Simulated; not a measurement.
**Bands, cutoff and cost in G0W0 for WO3 (P6/mmm)**

Wanted: a G0W0 gap for WO3 (P6/mmm) that is converged in bands and cutoff, or an estimate of the limit.

Program: an electronic-structure code. Level of theory: G0W0 on LDA, plane waves, PAW. Results are calculated unless marked as measured.

Report form: the programs' logs are mostly left out.

### Step 1. The starting structure

It takes space group P6/mmm (No. 191, hexagonal). The conventional cell has a = 7.298 Å, b = 7.298 Å, c = 3.899 Å, α = 90.00°, β = 90.00°, γ = 120.00°. W has 6 O at 1.89 to 1.95 Å nearest. Nearest to O lie 2 W at 1.95 Å. Nearest to O lie 2 W at 1.89 Å. Farther neighbours and most contacts between anions are not listed.

The cell and positions come from the Crystallography Open Database and are kept as given unless a step says otherwise. Spin-orbit coupling is left out unless a step names it. The default PAW set here is soft_2. Its files were made with PBE.

### Step 2. 162 empty bands, screening to 54 eV

G0W0 replaces the xc potential by the self-energy, built once from these orbitals. Only a window of levels is corrected, while the sums run over the empty bands that the input names.

The input, input.yaml:

```yaml
crystal:
  lattice:
    - [7.298, 0.0, 0.0]
    - [-3.649, 6.3202533968, 0.0]
    - [0.0, 0.0, 3.899]
  atoms:
    - { symbol: W, position: [0.5, 0.0, 0.0] }
    - { symbol: W, position: [0.5, 0.5, 0.0] }
    - { symbol: W, position: [0.0, 0.5, 0.0] }
    - { symbol: O, position: [0.5, 0.0, 0.5] }
    - { symbol: O, position: [0.5, 0.5, 0.5] }
    - { symbol: O, position: [0.0, 0.5, 0.5] }
    - { symbol: O, position: [0.212, 0.424, 0.0] }
    - { symbol: O, position: [0.788, 0.212, 0.0] }
    - { symbol: O, position: [0.576, 0.788, 0.0] }
    - { symbol: O, position: [0.788, 0.576, 0.0] }
    - { symbol: O, position: [0.212, 0.788, 0.0] }
    - { symbol: O, position: [0.424, 0.212, 0.0] }
kpoints:
  mp_grid: { grid: [3, 3, 4] }
hamiltonian:
  xc: lda
scf:
  occupations: { method: fixed }
gw:
  n_empty_bands: 162
  ecut_chi: 54
  qp_bands: [v4, c4]
  qp_kpoints: band_edges
  screening: { model: contour_deformation }
```

On the command line:

```sh
dft run input.yaml --threads 3 --pin off --max-ram 92160MiB --backend cuda --events-out ev --progress --plain --runs-dir out --devices 1 --max-vram 13GiB
```

The job ended after 18 s (1 × NVIDIA H100 80GB HBM3 (shared by 6 runs) with 3 threads of AMD EPYC 7R13 (Zen 3), shared host; peak memory 1.2 GiB; 13 s of CPU time).

Numbers from this step:

| Item | Value |
| --- | --- |
| bands summed | 210 |
| RPA ε∞ on this mesh (eigenvalues) | 8.659, 8.659, 15.98 |
| plane waves in the screening matrix | 155 |
| q-points in the mesh | 36 |
| G0W0 gap on the mesh | 1.328 eV |
| k of the valence top | 0, 0, -0.5 |
| k of the conduction bottom | 0, 0, 0 |
| starting gap on the mesh | 0.4886 eV |
| Z at the valence top | 0.6840 |
| Z at the conduction bottom | 0.7583 |
| least direct G0W0 gap on the computed points | 2.266 eV |

The gap on the mesh goes from 0.49 eV to 1.33 eV, a correction of +0.84 eV. Between the two edge states, bare exchange in place of the xc potential would open the gap by 9.71 eV, and correlation takes back 8.87 eV.

### Step 3. 458 empty bands, screening to 108 eV

Another rung: the empty bands reach about as high as the screening cutoff, so the two stay in balance.

input.yaml: that of step 2 with these lines changed.

```diff
@@ -25,4 +25,4 @@
 gw:
-  n_empty_bands: 162
-  ecut_chi: 54
+  n_empty_bands: 458
+  ecut_chi: 108
   qp_bands: [v4, c4]
```

Wall time 25 s (1 × NVIDIA H100 80GB HBM3 (shared by 6 runs) with 3 threads); peak memory 1.7 GiB; 38 s of CPU time.

Numbers from this step:

```
bands summed                                 : 506
RPA ε∞ on this mesh (eigenvalues)            : 8.593, 8.593, 15.90
plane waves in the screening matrix          : 451
q-points in the mesh                         : 36
G0W0 gap on the mesh                         : 1.219 eV
k of the valence top                         : 0, 0, -0.5
k of the conduction bottom                   : 0, 0, 0
starting gap on the mesh                     : 0.4886 eV
Z at the valence top                         : 0.6748
Z at the conduction bottom                   : 0.7525
least direct G0W0 gap on the computed points : 2.142 eV
```

Against the run with 3×3×4 mesh, 162 empty bands, screening to 54 eV, the gap moves by −0.11 eV.

### Step 4. 986 empty bands, screening to 180 eV

input.yaml: that of step 3 with these lines changed.

```diff
@@ -25,4 +25,4 @@
 gw:
-  n_empty_bands: 458
-  ecut_chi: 108
+  n_empty_bands: 986
+  ecut_chi: 180.0
   qp_bands: [v4, c4]
```

It took 72 s on 1 × NVIDIA H100 80GB HBM3 (shared by 6 runs) with 3 threads; peak memory 3.2 GiB; 2 min of CPU time.

This step gave:

```
bands summed                                 : 1034
RPA ε∞ on this mesh (eigenvalues)            : 8.556, 8.556, 15.86
plane waves in the screening matrix          : 975
G0W0 gap on the mesh                         : 1.274 eV
k of the valence top                         : 0, 0, -0.5
k of the conduction bottom                   : 0, 0, 0
starting gap on the mesh                     : 0.4886 eV
least direct G0W0 gap on the computed points : 2.184 eV
```

Against the run with 3×3×4 mesh, 458 empty bands, screening to 108 eV, the gap moves by +0.05 eV.

### Step 5. Changing the frequency model: 3×3×4 mesh, 986 empty bands, screening to 180 eV, plasmon pole

A plasmon pole stands in for the full frequency dependence of the screening; this run shows what that costs in accuracy.

input.yaml: that of step 4 with these lines changed.

```diff
@@ -29,2 +29,2 @@
   qp_kpoints: band_edges
-  screening: { model: contour_deformation }
+  screening: { model: godby_needs }
```

It took 57 s on 1 × NVIDIA H100 80GB HBM3 (shared by 6 runs) with 3 threads; peak memory 5.1 GiB; 1.9 min of CPU time.

Numbers from this step:

```
bands summed                                 : 1034
plasmon-pole fit frequency                   : 27.13 eV
RPA ε∞ on this mesh (eigenvalues)            : 8.556, 8.556, 15.86
plane waves in the screening matrix          : 975
G0W0 gap on the mesh                         : 1.205 eV
k of the valence top                         : 0, 0, -0.5
k of the conduction bottom                   : 0, 0, 0
starting gap on the mesh                     : 0.4886 eV
least direct G0W0 gap on the computed points : 2.156 eV
```

Against the run with 3×3×4 mesh, 986 empty bands, screening to 180 eV, the gap moves by −0.07 eV.

### Step 6. Changing the files and raising the bands: 3×3×4 mesh, 1461 empty bands, screening to 234 eV, hard PAW files

Other atomic data (hard PAW) test the pseudisation: the cutoff goes from 420 to 930 eV and the valence electrons from 96 to 138, which opens shells that were frozen. Bands and screening cutoff change too, so the step is no clean test of the files.

input.yaml: that of step 5 with these lines changed.

```diff
@@ -22,2 +22,3 @@
   xc: lda
+  pseudopotentials: { kind: paw, source: dft }
 scf:
@@ -25,6 +26,6 @@
 gw:
-  n_empty_bands: 986
-  ecut_chi: 180.0
+  n_empty_bands: 1461
+  ecut_chi: 234.0
   qp_bands: [v4, c4]
   qp_kpoints: band_edges
-  screening: { model: godby_needs }
+  screening: { model: contour_deformation }
```

Run time: 2.2 min. Hardware: 1 × NVIDIA H100 80GB HBM3 (shared by 6 runs) with 3 threads; peak memory 7.4 GiB.

This step gave:

* bands summed: 1530
* RPA ε∞ on this mesh (eigenvalues): 8.539, 8.539, 15.77
* plane waves in the screening matrix: 1443
* G0W0 gap on the mesh: 1.329 eV
* k of the valence top: 0, 0, -0.5
* k of the conduction bottom: 0, 0, 0
* starting gap on the mesh: 0.4946 eV
* least direct G0W0 gap on the computed points: 2.227 eV

Against the run with 3×3×4 mesh, 986 empty bands, screening to 180 eV, the gap moves by +0.06 eV.

### Step 7. Side by side

Times are wall times on 1 × NVIDIA H100 80GB HBM3 (shared by 6 runs) with 3 threads of AMD EPYC 7R13 (Zen 3), shared host, good to a factor of about two.

```csv
mesh,files,frequency,bands summed,cutoff (eV),start (eV),G0W0 (eV),time,host memory (GiB)
3×3×4,default PAW,contour deformation,210,54,0.489,1.328,18 s,1.2
3×3×4,default PAW,contour deformation,506,108,0.489,1.219,25 s,1.7
3×3×4,default PAW,contour deformation,1034,180,0.489,1.274,72 s,3.2
3×3×4,default PAW,plasmon pole,1034,180,0.489,1.205,57 s,5.1
3×3×4,hard PAW,contour deformation,1530,234,0.495,1.329,2.2 min,7.4
```

How the two edges are built up, in eV (the quasiparticle level is the starting level plus Σx plus Σc less Vxc):

```csv
run,edge,start,Σx,Σc,Vxc,Z,QP
210 bands,valence top,4.63,-26.18,5.04,-21.45,0.68,4.95
210 bands,conduction bottom,5.12,-15.49,-3.83,-20.47,0.76,6.27
506 bands,valence top,4.63,-26.18,4.81,-21.45,0.67,4.71
506 bands,conduction bottom,5.12,-15.49,-4.17,-20.47,0.75,5.93
1034 bands,valence top,4.63,-26.18,4.58,-21.45,0.67,4.49
1034 bands,conduction bottom,5.12,-15.49,-4.34,-20.47,0.75,5.76
```

### Step 8. Results

```
210 bands, 54 eV   : 1.328 eV
506 bands, 108 eV  : 1.219 eV
1034 bands, 180 eV : 1.274 eV
mesh and start     : 3×3×4, LDA
```

What this shows: From 210 to 1034 bands the gap moves by −0.05 eV while the time grows 4.0-fold. Σc changes by −0.46 eV at the valence top and −0.51 eV at the conduction bottom, so the levels themselves move more than the gap between them. The gap turns back along the series, so no limit is drawn from it. The plasmon-pole model gives −0.07 eV against contour deformation, 9 % of the correction (the least direct gap moves by −0.03 eV). With hard PAW files and 1530 bands the gap is 1.33 eV. The 3×3×4 mesh is coarse for this cell (its supercell is 16 Å along the shortest edge). The RPA ε∞ on it, from the LDA start, is 8.56 and 15.86; such meshes misread the long-range screening, most where the gap is narrow. The many-body steps are scalar-relativistic: spin-orbit coupling is not in them.

[Paths, hosts, dates, memory and timing lines, banners, echoed tables and standing remarks are left out of the program output.]

[Logs are printed without paths, hosts, clocks, repeated set-up lines and the standing remarks that a program may print on its own settings, such as how far it seeks lower states.]

[Runs of the session that timed out or met a known fault of the program may be left out.]

[Cells called generated may have been cut or substituted from an entry of the Crystallography Open Database or the Materials Project.]

[Hosts, paths, dates, database ids (printed as entryN), source tags and the programs' standing remarks are cut or masked in the printed files.]
